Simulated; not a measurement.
# Electron–phonon scattering in SrSnP (P4/nmm)

Wanted: the electron–phonon coupling λ, α²F(ω) and the phonon-limited resistivity of SrSnP (P4/nmm), on meshes from cheap to dear.

Method: DFT PBEsol, scalar-relativistic, plane waves, PAW.

Experimental background.

For SrSnP (single crystals grown from Sn flux), “Novel Superconducting SrSnP with Strong Sn-P Antibonding Interaction: Is the Sn Atom Single or Mixed Valent?” (2018, arxiv:1808.03828) gives, by relaxation calorimetry, Cp/T vs T^2 fit: Sommerfeld coefficient γ (normal-state electronic specific heat coefficient, per mol formula …) 2.77 ± 0.07 mJ/(mol K²).

## 1. The starting structure

Symmetry: P4/nmm, No. 129, tetragonal system. Conventional cell: a = 4.381 Å, b = 4.381 Å, c = 8.982 Å, α = 90.00°, β = 90.00°, γ = 90.00°. Nearest to Sr lie 5 P at 3.07 to 3.10 Å. Nearest to Sn lie 1 P at 2.46 Å. Nearest to P lie 1 Sn at 2.46 Å and 5 Sr at 3.07 to 3.10 Å. Farther neighbours are not listed.

## 2. Relaxation

Lattice constant and positions set the bands and the force constants, so the cell is relaxed first.

File input.yaml:

```yaml
crystal:
  lattice:
    - [4.38118796, 0.0, 0.0]
    - [0.0, 4.38118796, 0.0]
    - [0.0, 0.0, 8.9822438]
  atoms:
    - { symbol: Sr, position: [0.0, 0.5, 0.66746461] }
    - { symbol: Sr, position: [0.5, 0.0, 0.33253539] }
    - { symbol: Sn, position: [0.5, 0.0, 0.94736924] }
    - { symbol: Sn, position: [0.0, 0.5, 0.05263076] }
    - { symbol: P, position: [0.0, 0.5, 0.32605664] }
    - { symbol: P, position: [0.5, 0.0, 0.67394336] }
kpoints:
  mp_grid: { grid: [6, 6, 4] }
hamiltonian:
  xc: pbesol
scf:
  occupations: { method: gaussian, width: 0.1 }
output:
  forces: true
  stress: true
  eigenvalues: true
relax:
  adjacent_minimum: "off"
  f_tol: 0.005
  max_steps: 80
  cell: { stress_tol: 0.05 }
```

Run with:

```
dft run input.yaml --threads 16 --pin off --max-ram 61440MiB --backend cuda --events-out ev --progress --plain --runs-dir out
```

Numbers of over 12 decimals in the logs are rounded to 6 here.

The program printed:

```text
Engine: dft, aarch64-unknown-linux-gnu
Pseudopotentials: kind: paw
Pseudopotential: Sr, paw, valence charge 10, recommended cutoff 420 eV (normal), Sr.paw
Pseudopotential: Sn, paw, valence charge 14, recommended cutoff 420 eV (normal), Sn.paw
Pseudopotential: P, paw, valence charge 5, recommended cutoff 420 eV (normal), P.paw
Functional definition: PBEsol
  exchange = pbesol_x
  correlation = pbesol_c
[...]
Crystal: 6 atoms, lattice volume = 172.412 Å³
Basis set: ecut = 420 eV, 3391 PW (Γ), exchange–correlation on 60×60×128 points (8 copies of the dense FFT grid, shifted against one another)
Bands: 35, of which v1, the nominal top of the filled ones, is band 29 counted from 1 (28 counted from 0)
Symmetry: 16 space group operations
Space group: P4/nmm (ITA 129), of the structure as read, at distance tolerance 5.6e-5 Å
k-points: 30 of 144
Non-local potential: Sr, projectors of the file, l = 0: 3, l = 1: 2, l = 2: 2
Non-local potential: Sn, projectors of the file, l = 0: 2, l = 1: 2, l = 2: 2, l = 3: 2
Non-local potential: P, projectors of the file, l = 0: 2, l = 1: 2, l = 2: 2
PAW form: soft (Blöchl's): semilocal exchange-correlation on the pseudo side does not see the compensation charge
PAW frozen core: Sr, regenerated for the run's functional, and the local potential with it (the file was generated under x = pbe(κ = 0.804, μ = 0.219515), c = pbe(β = 0.066725))
PAW frozen core: Sn, regenerated for the run's functional, and the local potential with it (the file was generated under x = pbe(κ = 0.804, μ = 0.219515), c = pbe(β = 0.066725))
PAW frozen core: P, regenerated for the run's functional, and the local potential with it (the file was generated under x = pbe(κ = 0.804, μ = 0.219515), c = pbe(β = 0.066725))
PAW one-centre angular grid: Sr, 110 points (default); XC on 64 Gauss nodes
PAW one-centre angular grid: Sn, 590 points (default); XC on 64 Gauss nodes
PAW one-centre angular grid: P, 110 points (default); XC on 64 Gauss nodes
Initial density: superposition of atomic densities (neutral atoms: chi_scale 0, normalization atom), corrected by the library's trained network
Initial wavefunctions: pseudopotential atomic-orbital guess
[...]
Functional: x = pbesol(κ = 0.804, μ = 0.123457), c = pbesol(β = 0.046)
SCF iter   1: F=—  HF=-20368.667664 eV  |F-HF|=—  |Δ(HF+E_count)|=         —  Δρ=3.79e-3  dr2=6.26e-2  ethr=1.77e-3  ⟨swp⟩=14.4  Hψ=7042  notcnv=0
preconditioner: auto → Resta (q_TF=auto, 2.275 Å⁻¹)  ε∞=5.1  [insulator: Δε(μ)=0.208 eV  Ē_g=6.578 eV  σ=0.100 eV  W_gap=0.70  n_scr=38 (ndim 8)  ℏωp=13.3 eV  f_vac=0.000  D(μ)=1.21/eV (n_scr^D=2)  ε∞_Penn≈5.1]
SCF iter   2: F=—  HF=-20368.655260 eV  |F-HF|=—  |Δ(HF+E_count)|=   1.24e-2  Δρ=1.53e-3  dr2=8.03e-3  ethr=1.08e-4  ⟨swp⟩=2.1  Hψ=1500  notcnv=0  defer=6
[...]
SCF iter   7: F=-20368.653918 eV  HF=-20368.653918 eV  |F-HF|=6.21e-9  |Δ(HF+E_count)|=   1.22e-7  Δρ=2.32e-6  dr2=1.11e-8  ethr=1.72e-10  ⟨swp⟩=14.8  Hψ=6875  notcnv=0
SCF 1 converged in 7 iterations: F = -20368.653918 eV  dr2 = 1.11e-8
  greatest PAW one-centre occupation: 0.991 electrons in one spin orbital (limit 2), on the Sn atom at site 3 (counted from 0), in its partial waves of l = 2
relax step   1: F+E_penalty+E_count = -20368.65391830 eV  Δ(F+E_penalty+E_count) = +0.000e0 eV  max|allowed force component| = 1.530e-1 eV/Å  Δτ_max = 0.0000 Å  P = -1.503 GPa  Ω = 172.412 Å³  (7 SCF iters, dr2 threshold 1.00e-7 eV, accepted)
[...]
Crystal: 6 atoms, lattice volume = 162.255 Å³
Basis set: ecut = 420 eV, 3173 PW (Γ), exchange–correlation on 60×60×128 points (8 copies of the dense FFT grid, shifted against one another)
[...]
iter 1 solved again at ethr=5.79e-4 eV; its pass at ethr=3.10e-3 eV (dr2=3.36e-1 eV) is discarded
SCF iter   1: F=—  HF=-20368.728439 eV  |F-HF|=—  |Δ(HF+E_count)|=         —  Δρ=4.25e-3  dr2=3.36e-1  ethr=5.79e-4  ⟨swp⟩=1.8  Hψ=6974  notcnv=0
preconditioner: auto → Kerker (q_TF=auto, 2.298 Å⁻¹)  [metal: Δε(μ)=0.116 eV  Ē_g=15.792 eV  σ=0.100 eV  W_gap=0.46  n_scr=38 (ndim 8)  ℏωp=21.4 eV  f_vac=0.000  D(μ)=1.33/eV (n_scr^D=2)]
[...]
SCF 2 converged in 6 iterations: F = -20368.675878 eV  dr2 = 2.97e-7
[...]
SCF 3 converged in 6 iterations: F = -20368.688169 eV  dr2 = 1.70e-7
[...]
SCF 4 converged in 5 iterations: F = -20368.691830 eV  dr2 = 3.09e-7
[...]
SCF 5 converged in 5 iterations: F = -20368.691943 eV  dr2 = 2.26e-8
[...]
SCF 6 converged in 6 iterations: F = -20368.691972 eV  dr2 = 4.14e-10
[...]
SCF 7 converged in 6 iterations: F = -20368.691268 eV  dr2 = 4.21e-11
[...]
basis re-selected at this cell: Δ(F+E_penalty+E_count) = +7.037e-4 eV, ΔP = -0.003 GPa vs the last step (what re-selecting the basis moved, of the pressure what is left beyond the Pulay correction that the steps carried, after the strain that the cell walked since its last selection, with what the two solves' SCF thresholds leave and, on support functions, any second-order correction that the steps lacked; it is no measure of the basis error at this ecutwfc). The dense FFT grid was sized anew with the basis: this SCF ran on 30×30×60 points, the steps before it on 30×30×64, so part of this shift can come from that change (see relax.cell in the input reference). [rest of the remark cut]
SCF converged after 6 iterations
Free energy (F): -20368.691268 eV
Harris-Foulkes:  -20368.691268 eV  (|F-HF|=2.55e-11)
Internal energy: -20368.685480 eV  (E = F + TS)
E sigma→0 (E₀):  -20368.688374 eV
Entropy (-TS):   -0.005788 eV (-0.965 meV/atom)
Fermi energy:    8.120229 eV
--- Per-component energies (eV) ---
  E_band       = -389.369891
  E_kinetic    = 1005.833065
  E_local      = -3865.261119  (includes V_loc(G=0)·N_el)
  E_nonlocal   = 414.346272
  E_hartree    = 1752.097933
  E_xc         = -1224.513004
  E_vxc        = -639.248831  (∫ρ·V_xc dr)
  E_paw        = -14528.254725  (= ΣΔE_a)
  E_vpaw       = -809.235229  (= ΣTr[D̂ρ^β])
  E_aug_tail   = 0.000002  (compensation charges beyond the density's cutoff)
  E_ewald      = -3923.864471
  E_core_change = 0.930566  (= ΣΔE_core)
  E_smearing   = -0.005788  (= −TS)
  E_closure    = -0.000000  (closes the sum)
  Σ components = -20368.691268   (vs F -20368.691268, Δ=0.00e0)
--- Forces (eV/Å), atoms counted from 1 ---
  atom   1  Sr     0.00000000     0.00000000    -0.00033539
  atom   2  Sr    -0.00000000    -0.00000000     0.00033539
  atom   3  Sn    -0.00000000    -0.00000000     0.00180453
  atom   4  Sn     0.00000000     0.00000000    -0.00180453
  atom   5  P     -0.00000000    -0.00000000     0.00131820
  atom   6  P      0.00000000     0.00000000    -0.00131820
  max |Σ_I F_I| component: 8.67e-19 eV/Å
--- Stress (GPa, compression-positive) ---
       -0.006462       0.000000       0.000000
        0.000000      -0.006462       0.000000
        0.000000       0.000000       0.013688
  P = ⅓ Tr σ = 0.0003 GPa (0.003 kbar)
--- Band table (eV; the first three rows and the last of 30) ---
  k-point 0: bands = [... 25 lower, 6.6211, 7.6556, 7.6556, 8.1780, 8.1780, 9.1873, 10.2156, 10.8393, ... 2 higher]
  k-point 1: bands = [... 25 lower, 6.7674, 7.5172, 7.5172, 8.4533, 8.4533, 9.2373, 9.7058, 10.0785, ... 2 higher]
  k-point 2: bands = [... 25 lower, 6.9191, 7.4312, 7.4312, 8.7089, 8.7089, 8.7909, 9.3014, 9.9392, ... 2 higher]
  k-point 29: bands = [... 25 lower, 6.1847, 6.3821, 6.3821, 7.5808, 7.5808, 8.9914, 8.9914, 10.4047, ... 2 higher]
--- Relaxed structure (6 steps of the walk, 6 accepted, 1 SCFs on fresh bases) ---
  F+E_penalty+E_count = -20368.69126798 eV   max|allowed force component| = 1.805e-3 eV/Å   (the final SCF, on the basis selected at the relaxed cell)
  cell:  # Å, volume = 165.8602 Å³
    - [4.318995, 0, 0]
    - [0, 4.318995, 0]
    - [0, 0, 8.891534]
  atoms:
    - { symbol: Sr, position: [0, 0.5, 0.667570] }
    - { symbol: Sr, position: [0.5, 0, 0.332430] }
    - { symbol: Sn, position: [0.5, 0, 0.948133] }
    - { symbol: Sn, position: [0, 0.5, 0.051867] }
    - { symbol: P, position: [0, 0.5, 0.328506] }
    - { symbol: P, position: [0.5, 0, 0.671494] }
```

Run time: 6 s. Hardware: 1 × NVIDIA GB200 with 16 threads of Arm Neoverse V2, shared host; peak memory 1.1 GiB.

The steps of the relaxation:

```tsv
step	energy less that of the first step (eV)	largest force component (eV/Å)	pressure (GPa)	volume (Å³)
1	0.0000	0.1530	-1.50	172.41
2	-0.0220	0.1772	1.03	162.25
3	-0.0343	0.0757	-0.05	165.84
4	-0.0379	0.0219	-0.03	165.93
5	-0.0380	0.0105	0.00	165.85
6	-0.0381	0.0016	0.00	165.86
7	-0.0373	0.0018	0.00	165.86
```

The log counts 1 steps on a newly chosen plane-wave basis, not all of them marked here; energy and pressure can jump at such steps.

The run keeps the 16 symmetry operations that it works with, so distortions that break them were not tested.

```tsv
conventional cell, symmetrised	before	after	change
a (Å)	4.381	4.319	-1.4 %
b (Å)	4.381	4.319	-1.4 %
c (Å)	8.982	8.892	-1.0 %
volume (Å³/atom)	28.74	27.64	-3.8 %
```

The atoms that moved most (Å, as changes of fractional coordinates times the final cell):

```tsv
atom	dx	dy	dz	length
P6	0.000	0.000	-0.022	0.022
P5	0.000	0.000	0.022	0.022
Sn3	0.000	0.000	0.007	0.007
Sn4	0.000	0.000	-0.007	0.007
```

The relaxed structure:

```cif
data_structure
_symmetry_space_group_name_H-M 'P 1'
_symmetry_Int_Tables_number 1
_cell_length_a 4.3190
_cell_length_b 4.3190
_cell_length_c 8.8915
_cell_angle_alpha 90.000
_cell_angle_beta 90.000
_cell_angle_gamma 90.000
_cell_volume 165.86
loop_
_atom_site_label
_atom_site_type_symbol
_atom_site_fract_x
_atom_site_fract_y
_atom_site_fract_z
_atom_site_occupancy
Sr1 Sr 0.00000 0.50000 0.66757 1
Sr2 Sr 0.50000 0.00000 0.33243 1
Sn3 Sn 0.50000 0.00000 0.94813 1
Sn4 Sn 0.00000 0.50000 0.05187 1
P5 P 0.00000 0.50000 0.32851 1
P6 P 0.50000 0.00000 0.67149 1
```

Numbers from this step:

```yaml
pressure: 2.55e-4 GPa
volume_per_atom: 27.64 Å³/atom
metallic_on_mesh: yes
gap_on_the_k_mesh: 0 eV
```

The largest force is now 0.0018 eV/Å and the largest stress component 0.014 GPa.

## 3. Tight relaxation

Phonons are second derivatives about the minimum, so the remaining forces must be small: the thresholds are tightened.

File input.yaml:

```yaml
crystal:
  lattice:
    - [4.3189953123, 0.0, 0.0]
    - [0.0, 4.3189953123, 0.0]
    - [0.0, 0.0, 8.8915339931]
  atoms:
    - { symbol: Sr, position: [0.0, 0.5, 0.6675700179] }
    - { symbol: Sr, position: [0.5, 0.0, 0.3324299821] }
    - { symbol: Sn, position: [0.5, 0.0, 0.9481330422] }
    - { symbol: Sn, position: [0.0, 0.5, 0.0518669578] }
    - { symbol: P, position: [0.0, 0.5, 0.3285061465] }
    - { symbol: P, position: [0.5, 0.0, 0.6714938535] }
kpoints:
  mp_grid: { grid: [6, 6, 3] }
hamiltonian:
  xc: pbesol
scf:
  occupations: { method: methfessel_paxton, width: 0.2 }
output:
  forces: true
  stress: true
  eigenvalues: true
relax:
  adjacent_minimum: "off"
  f_tol: 0.001
  max_steps: 60
  cell: { stress_tol: 0.01 }
```

The program printed:

```text
[the first part of the log is left out]
  E_closure    = 0.000000  (closes the sum)
  Σ components = -20368.683650   (vs F -20368.683650, Δ=0.00e0)
--- Forces (eV/Å), atoms counted from 1 ---
  atom   1  Sr     0.00000000     0.00000000     0.00011042
  atom   2  Sr     0.00000000     0.00000000    -0.00011042
  atom   3  Sn     0.00000000     0.00000000    -0.00005462
  atom   4  Sn     0.00000000     0.00000000     0.00005462
  atom   5  P      0.00000000     0.00000000    -0.00034451
[...]
--- Band table (eV; the first three rows and the last of 20) ---
[...]
--- Relaxed structure (3 steps of the walk, 3 accepted, 1 SCFs on fresh bases) ---
[...]
cell:  # Å, volume = 165.8712 Å³
    - [4.318075, 0, 0.0]
    - [0, 4.318075, 0.0]
    - [0.0, 0.0, 8.895914]
  atoms:
    - { symbol: Sr, position: [0, 0.5, 0.667474] }
    - { symbol: Sr, position: [0.5, 0, 0.332526] }
    - { symbol: Sn, position: [0.5, 0, 0.948138] }
    - { symbol: Sn, position: [0, 0.5, 0.051862] }
    - { symbol: P, position: [0, 0.5, 0.328397] }
    - { symbol: P, position: [0.5, 0, 0.671603] }
[key lines of the parts left out:]
P = ⅓ Tr σ = -0.0008 GPa (-0.008 kbar)
```

Run time: 3.3 s. Hardware: 1 × NVIDIA GB200 with 16 threads; peak memory 1.2 GiB.

Little changed from the start: no atom moved by 0.005 Å and no cell edge by 0.1 %.

This step gave:

- pressure: -8.15e-4 GPa
- volume per atom: 27.65 Å³/atom

The largest force is now 3.4e-4 eV/Å and the largest stress component 0.0018 GPa, small enough for phonons.

(Part 1 of 3 ends here.)

[Logs are printed without paths, hosts, clocks, repeated set-up lines and the standing remarks that a program may print on its own settings, such as how far it seeks lower states.]

[Hosts, paths, dates, database ids (printed as entryN), source tags and the programs' standing remarks are cut or masked in the printed files.]
